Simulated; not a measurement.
# Optical spectrum of ZnS, level by level

How far do the settings move the optical read-outs of ZnS? The cell comes from an older database entry, whose edges can differ from later determinations, mostly by under a per cent.

Calculated with an electronic-structure code; DFT, PBE, plane-wave PAW, default files, scalar-relativistic, independent-particle optical response without local fields.

Report form: the programs' logs are mostly left out.

The database entry behind the starting cell differs from later determinations by our own check (about 0.1 % short), so it need not match the best structure at ambient conditions.

In doubt: masses and optical values from hybrid runs of this build are listed as unsure, which bears on optical spectra.

### 1. Set-up

Symmetry: F-43m, No. 216, cubic system. Conventional cell: a = 5.404 Å, b = 5.404 Å, c = 5.404 Å, α = 90.00°, β = 90.00°, γ = 90.00°. Nearest to Zn lie 4 S at 2.34 Å. Nearest to S lie 4 Zn at 2.34 Å. Farther neighbours and most contacts between anions are not listed.

### 2. Spectrum

The spectrum is a sum over vertical transitions between filled and empty bands at the fixed density, so many empty bands are needed.

Contents of input.yaml:

```yaml
crystal:
  lattice:
    - [0.0, 2.702, 2.702]
    - [2.702, 0.0, 2.702]
    - [2.702, 2.702, 0.0]
  atoms:
    - { symbol: Zn, position: [0.75, 0.75, 0.75] }
    - { symbol: S, position: [0.0, 0.0, 0.0] }
kpoints:
  mp_grid: { grid: [7, 7, 7] }
scf:
  occupations: { method: fixed }
hamiltonian:
  xc: pbe
  pseudopotentials: { kind: paw }
output:
  optics:
    e_range: [0, 20]
    de: 0.05
    sigma: 0.1
    nscf_kmesh: { grid: [8, 8, 8] }
    bands: { spectra_wanted_up_to: 20 }
```

On the command line:

```console
> dft run input.yaml --threads 4 --pin off --max-ram 8192MiB --backend cpu --events-out ev --progress --plain --runs-dir out
```

The job ended after 4.1 s (4 threads of Arm Neoverse V2, shared host; peak memory 0.51 GiB; 15 s of CPU time).

Read-outs, printed or worked out from the files:

| Property | Result |
| --- | --- |
| electronic dielectric constant ε∞, mean over x, y and z (by symmetry where fewer were run) | 6.305 |
| absorption onset, first axis (α over 10⁴ cm⁻¹, or the direct gap if that lies higher) | 2.145 eV |
| main peak of Im epsilon, first axis | 5.939 eV |
| photocurrent from vertical transitions in a film 500 nm thick on a perfect mirror (two passes), AM1.5G, no front reflection, all carriers collected | 11.35 mA/cm² |
| least direct gap on the mesh | 2.109 eV |
| bands summed | 30 |
| spectra valid up to | 31.53 eV |
| program's estimate of the k-sum error in Im epsilon | 0.16 % |
| electrons in the f-sum | 8.927 |

The Im ε, any direction has structure finer than the step of the table below, so its rows give means over 0.5 eV, whole bins alone (the curve runs from 0 to 20 eV). Peaks (eV: height): 5.95: 21.8, 7.40: 10.6.

The Im ε, any direction by photon energy; means over each step:

```csv
photon energy (eV),"Im ε, any direction"
1.5,0
2.0,0.115
2.5,0.823
3.0,1.23
3.5,1.73
4.0,3.81
4.5,6.18
5.0,5.42
5.5,6.90
6.0,16.7
6.5,9.48
7.0,6.71
7.5,9.34
8.0,7.51
8.5,5.07
9.0,3.81
9.5,2.78
10.0,2.49
10.5,2.80
11.0,2.03
11.5,1.59
12.0,1.58
12.5,1.36
13.0,1.09
13.5,1.06
14.0,0.864
14.5,0.615
15.0,0.548
15.5,0.512
16.0,0.438
16.5,0.451
17.0,0.447
17.5,0.407
18.0,0.407
18.5,0.343
19.0,0.455
19.5,0.443
```

### 3. Base functional on a coarse mesh, 7×7×7

To tell the functional's effect from that of the sum over k, the base functional is repeated as a sum at the points of a coarse mesh.

input.yaml, the sections that differ from step 2:

```yaml
kpoints:
  mp_grid: { grid: [6, 6, 6] }
scf:
  occupations: { method: fixed }
  n_extra_bands: 12
output:
  optics:
    e_range: [0, 12]
    de: 0.05
    sigma: 0.2
    nscf_kmesh: { grid: [7, 7, 7] }
    kdotp_interpolation: "off"
    bands: scf
# crystal, hamiltonian: as in step 2
```

The job ended after 1.2 s (4 threads; peak memory 0.29 GiB; 3.7 s of CPU time).

This step gave:

```
electronic dielectric constant ε∞, mean over x, y and z (by symmetry where fewer were run) : 6.409
least direct gap on the mesh                                                               : 2.108 eV
bands summed                                                                               : 21
spectra valid up to                                                                        : 19.91 eV
electrons in the f-sum                                                                     : 8.136
```

The sum runs over mesh points 0.29 Å⁻¹ apart with no interpolation, so peaks are partly noise of the mesh and static values carry its error.

The runs together. The Im ε by photon energy; read off at these points:

```
photon energy (eV)  base run  base functional on a coarse mesh, 7×7×7
               1.0         0                                        0
               2.0    0.0141                                     1.54
               3.0      1.22                                    0.971
               4.0      3.27                                     7.98
               5.0      5.37                                     8.90
               6.0      20.1                                     17.2
               7.0      6.39                                     6.44
               7.4      10.6                                     13.2
               8.0      7.43                                     5.12
               9.0      3.82                                     5.56
              10.0      2.43                                     1.81
              11.0      2.02                                     2.62
              12.0      1.58                                     1.34
              13.0      1.09                                        -
              14.0     0.888                                        -
              15.0     0.547                                        -
              16.0     0.419                                        -
              17.0     0.452                                        -
              18.0     0.413                                        -
              19.0     0.472                                        -
              20.0     0.293                                        -
```

ε∞ goes from 6.30 to 6.41 and the least direct gap stays at 2.11 eV, in 30 % of the base run's time. The lines are 0.2 eV wide here and 0.1 eV there, which moves peaks by itself. This run lacks the estimate for the higher bands; the summed bands alone gave 6.24 in the other.

### 4. Hybrid HSE06

A hybrid functional mixes in exact exchange, which opens the gap towards quasiparticle values at a higher cost.

This step: DFT, HSE06, plane-wave PAW, default files, scalar-relativistic, independent-particle optical response without local fields.

input.yaml, as its differences from that of step 3:

```diff
@@ -14,3 +14,3 @@
 hamiltonian:
-  xc: pbe
+  xc: hse06
   pseudopotentials: { kind: paw }
@@ -22,3 +22,2 @@
     nscf_kmesh: { grid: [7, 7, 7] }
-    kdotp_interpolation: "off"
     bands: scf
```

The job ended after 3.9 min (4 threads; peak memory 1.2 GiB).

Read-outs, printed or worked out from the files:

- electronic dielectric constant ε∞, mean over x, y and z (by symmetry where fewer were run): 4.933
- least direct gap on the mesh: 3.336 eV
- spectra valid up to: 14.07 eV
- electrons in the f-sum: 9.132

The sum runs over mesh points 0.29 Å⁻¹ apart with no interpolation, so peaks are partly noise of the mesh and static values carry its error.

The Im ε has structure finer than the step of the table below, so its rows give means over 0.25 eV, whole bins alone (the curve runs from 0 to 12 eV). Peaks (eV: height): yardstick 3.250: 4.69, 4.100: 10.2, 5.200: 13.1, 5.900: 19.1, 7.400: 13.2, 9.050: 5.70; hybrid HSE06 4.500: 3.42, 5.400: 7.78, 6.550: 12.7, 7.150: 13.4, 8.650: 12.1, 10.450: 5.18.

The runs together. Table of Im ε by photon energy; means over each step:

```
photon energy (eV)  yardstick  hybrid HSE06
              1.50    0.00124             0
              1.75      0.156             0
              2.00       1.44             0
              2.25       1.23             0
              2.50     0.0960             0
              2.75     0.0320       0.00114
              3.00       1.25         0.113
              3.25       4.07         0.833
              3.50       1.29         0.581
              3.75       1.20        0.0362
              4.00       7.52        0.0294
              4.25       7.18          1.02
              4.50       1.09          2.97
              4.75       1.91         0.838
              5.00       8.75         0.593
              5.25       11.8          4.87
              5.50       6.32          6.48
              5.75       12.3          1.55
              6.00       16.1         0.575
              6.25       7.57          5.07
              6.50       8.16          11.6
              6.75       7.36          9.43
              7.00       6.89          10.4
              7.25       11.4          11.7
              7.50       12.6          7.18
              7.75       8.23          7.08
              8.00       5.29          6.82
              8.25       6.13          6.69
              8.50       5.44          9.71
              8.75       3.68          11.3
              9.00       5.31          9.19
              9.25       4.15          6.26
              9.50       1.86          5.81
              9.75       1.36          5.79
             10.00       1.79          3.50
             10.25       2.24          3.83
             10.50       2.97          4.93
             10.75       2.69          3.12
             11.00       2.64          1.53
             11.25       2.48          1.20
             11.50       1.35          1.79
             11.75       1.38          1.12
```

Against “base functional on a coarse mesh, 7×7×7”: ε∞ goes from 6.41 to 4.93 and the least direct gap goes from 2.11 to 3.34 eV, at 188 times that run's time.

### 5. Functional LDA

Another local or semilocal functional on the same cell shows how much of the result is the choice of functional.

This step: DFT, LDA, plane-wave PAW, default files, scalar-relativistic, independent-particle optical response without local fields.

Contents of input.yaml:

```yaml
crystal:
  lattice:
    - [0.0, 2.702, 2.702]
    - [2.702, 0.0, 2.702]
    - [2.702, 2.702, 0.0]
  atoms:
    - { symbol: Zn, position: [0.75, 0.75, 0.75] }
    - { symbol: S, position: [0.0, 0.0, 0.0] }
kpoints:
  mp_grid: { grid: [7, 7, 7] }
scf:
  occupations: { method: fixed }
hamiltonian:
  xc: lda
  pseudopotentials: { kind: paw }
output:
  optics:
    e_range: [0, 20]
    de: 0.05
    sigma: 0.1
    nscf_kmesh: { grid: [8, 8, 8] }
    bands: { spectra_wanted_up_to: 20 }
```

It took 4.1 s on 4 threads; peak memory 0.51 GiB.

Numbers from this step:

| Quantity | Value |
| --- | --- |
| electronic dielectric constant ε∞, mean over x, y and z (by symmetry where fewer were run) | 6.703 |
| absorption onset, first axis (α over 10⁴ cm⁻¹, or the direct gap if that lies higher) | 1.897 eV |
| main peak of Im epsilon, first axis | 5.765 eV |
| photocurrent from vertical transitions in a film 500 nm thick on a perfect mirror (two passes), AM1.5G, no front reflection, all carriers collected | 16.67 mA/cm² |
| least direct gap on the mesh | 1.857 eV |
| bands summed | 30 |
| spectra valid up to | 31.30 eV |
| electrons in the f-sum | 8.918 |

The Im ε has structure finer than the step of the table below, so its rows give means over 0.5 eV, whole bins alone (the curve runs from 0 to 20 eV). Peaks (eV: height): base run 5.95: 21.8, 7.40: 10.6; functional LDA 5.75: 22.4, 7.25: 10.6.

The runs together. Im ε against photon energy; means over each step:

| photon energy (eV) | base run | functional LDA |
| --- | --- | --- |
| 1.5 | 0 | 0.00114 |
| 2.0 | 0.115 | 0.513 |
| 2.5 | 0.823 | 1.12 |
| 3.0 | 1.23 | 1.52 |
| 3.5 | 1.73 | 2.28 |
| 4.0 | 3.81 | 5.80 |
| 4.5 | 6.18 | 6.06 |
| 5.0 | 5.42 | 5.53 |
| 5.5 | 6.90 | 11.6 |
| 6.0 | 16.7 | 14.9 |
| 6.5 | 9.48 | 8.23 |
| 7.0 | 6.71 | 7.65 |
| 7.5 | 9.34 | 9.06 |
| 8.0 | 7.51 | 6.73 |
| 8.5 | 5.07 | 4.69 |
| 9.0 | 3.81 | 3.51 |
| 9.5 | 2.78 | 2.56 |
| 10.0 | 2.49 | 2.47 |
| 10.5 | 2.80 | 2.62 |
| 11.0 | 2.03 | 1.89 |
| 11.5 | 1.59 | 1.50 |
| 12.0 | 1.58 | 1.54 |
| 12.5 | 1.36 | 1.26 |
| 13.0 | 1.09 | 1.02 |
| 13.5 | 1.06 | 1.04 |
| 14.0 | 0.864 | 0.798 |
| 14.5 | 0.615 | 0.586 |
| 15.0 | 0.548 | 0.533 |
| 15.5 | 0.512 | 0.504 |
| 16.0 | 0.438 | 0.429 |
| 16.5 | 0.451 | 0.452 |
| 17.0 | 0.447 | 0.439 |
| 17.5 | 0.407 | 0.383 |
| 18.0 | 0.407 | 0.396 |
| 18.5 | 0.343 | 0.329 |
| 19.0 | 0.455 | 0.427 |
| 19.5 | 0.443 | 0.456 |

ε∞ goes from 6.30 to 6.70, the least direct gap goes from 2.11 to 1.86 eV, the onset goes from 2.14 to 1.90 eV and the main peak goes from 5.94 to 5.76 eV, at about the same cost.

### 6. Functional r2SCAN

Against step 2, at the same geometry, the functional and the cutoff change.

One rung up from the GGA: a meta-GGA.

This step: DFT, r2SCAN, plane-wave PAW, default files, scalar-relativistic, independent-particle optical response without local fields.

input.yaml, as its differences from that of step 5:

```diff
@@ -13,3 +13,3 @@
 hamiltonian:
-  xc: lda
+  xc: r2scan
   pseudopotentials: { kind: paw }
```

Total energies of two functionals don't compare. The cutoff isn't typed and follows the default for these files.

It took 6.6 s on 4 threads; peak memory 0.62 GiB; 24 s of CPU time.

Numbers from this step:

```
electronic dielectric constant ε∞, mean over x, y and z (by symmetry where fewer were run)                                                          : 5.631
absorption onset, first axis (α over 10⁴ cm⁻¹, or the direct gap if that lies higher)                                                               : 2.696 eV
main peak of Im epsilon, first axis                                                                                                                 : 6.390 eV
photocurrent from vertical transitions in a film 500 nm thick on a perfect mirror (two passes), AM1.5G, no front reflection, all carriers collected : 3.923 mA/cm²
least direct gap on the mesh                                                                                                                        : 2.665 eV
spectra valid up to                                                                                                                                 : 32.86 eV
program's estimate of the k-sum error in Im epsilon                                                                                                 : 0.15 %
electrons in the f-sum                                                                                                                              : 9.304
```

The Im ε has structure finer than the step of the table below, so its rows give means over 1 eV, whole bins alone (the curve runs from 0 to 20 eV). Peaks (eV: height): base run 6.0: 21.8, 7.4: 10.6; functional r2SCAN 6.4: 20.5, 7.8: 9.86.

The runs together. The Im ε by photon energy; means over each step:

```
photon energy (eV)  base run  functional r2SCAN
                 1         0                  0
                 2     0.233             4.8e-5
                 3      1.24              0.565
                 4      4.00               1.52
                 5      5.55               5.06
                 6      13.1               9.69
                 7      7.84               9.17
                 8      7.35               8.20
                 9      3.81               5.04
                10      2.60               2.82
                11      2.10               2.59
                12      1.56               1.69
                13      1.12               1.39
                14     0.855               1.05
                15     0.552              0.716
                16     0.456              0.523
                17     0.440              0.435
                18     0.390              0.438
                19     0.432              0.379
```

ε∞ goes from 6.30 to 5.63, the least direct gap goes from 2.11 to 2.66 eV, the onset goes from 2.14 to 2.70 eV and the main peak goes from 5.94 to 6.39 eV, at 1.6 times the base run's time.

### 7. Static response with local fields, r2SCAN

Perturbation theory gives the static response with local fields and the functional's kernel, and it needs no empty bands.

This step: DFT, r2SCAN, plane-wave PAW, default files, scalar-relativistic, static field response by perturbation theory with local fields.

input.yaml, the sections that differ from step 6:

```yaml
dielectric: {}
# crystal, kpoints, scf, hamiltonian: as in step 6
# output: removed
```

Run time: 20 s. Hardware: 4 threads; peak memory 0.76 GiB; 75 s of CPU time.

Numbers from this step:

* electronic dielectric constant ε∞, mean over x, y and z (by symmetry where fewer were run): 5.429

ε∞ with local fields:

```
5.43 0.00 0.00
0.00 5.43 0.00
0.00 0.00 5.43
```

Diagonal elements. Born, by row:

```csv
atom,Z*xx (e),Z*yy (e),Z*zz (e)
Zn1,1.998,1.998,1.998
S2,-1.998,-1.998,-1.998
```

The ε∞ with local fields is isotropic, 5.43.

### 8. Runs side by side

Missteps, static runs and runs along another axis are left out of this table.

Times are for 4 threads of Arm Neoverse V2, shared host. Results by setting:

| no. | run | electronic dielectric constant ε∞, mean over x, y and z (by symmetry where fewer were run) | least direct gap on the mesh (eV) | time | memory (GiB) |
| --- | --- | --- | --- | --- | --- |
| 1 | spectrum | 6.305 | 2.109 | 4.1 s | 0.51 |
| 2 | base functional on a coarse mesh, 7×7×7 (k not converged) | 6.409 | 2.108 | 1.2 s | 0.29 |
| 3 | hybrid HSE06 (k not converged) | 4.933 | 3.336 | 3.9 min | 1.2 |
| 4 | functional LDA | 6.703 | 1.857 | 4.1 s | 0.51 |
| 5 | functional r2SCAN | 5.631 | 2.665 | 6.6 s | 0.62 |

### 9. Results

```json
{"electronic dielectric constant ε∞, mean over x, y and z (by symmetry where fewer were run) (independent particles)": "6.30", "absorption onset, first axis (α over 10⁴ cm⁻¹, or the direct gap if that lies higher)": "2.14 eV", "main peak of Im epsilon, first axis": "5.94 eV", "photocurrent from vertical transitions in a film 500 nm thick on a perfect mirror (two passes), AM1.5G, no front reflection, all carriers collected": "11.3 mA/cm²", "electronic dielectric constant ε∞, mean over x, y and z (by symmetry where fewer were run) (static response with local fields, r2SCAN)": "5.43"}
```

**Reading.** ε∞ moves most in “hybrid HSE06, against base functional on a coarse mesh, 7×7×7” (-23 %), “functional r2SCAN” (-11 %) and “functional LDA” (+6 %). The absorption coefficient passes 10⁴ cm⁻¹ at 2.14 eV, inside the visible range. Across the runs of step 8 the electronic dielectric constant ε∞, mean over x, y and z (by symmetry where fewer were run) runs from 4.93 (hybrid HSE06 (k not converged)) to 6.70 (functional LDA), while the wall time spans a factor of 188. In the base spectrum excitons and phonon-assisted transitions are missing, and so are local fields; PBE gaps are as a rule too small, which pulls the onset down and ε∞ up. In the base run ε includes the program's bounded estimate of what the bands above those summed add.

[Logs are printed without paths, hosts, clocks, repeated set-up lines and the standing remarks that a program may print on its own settings, such as how far it seeks lower states.]

[Hosts, paths, dates, database ids (printed as entryN), source tags and the programs' standing remarks are cut or masked in the printed files.]
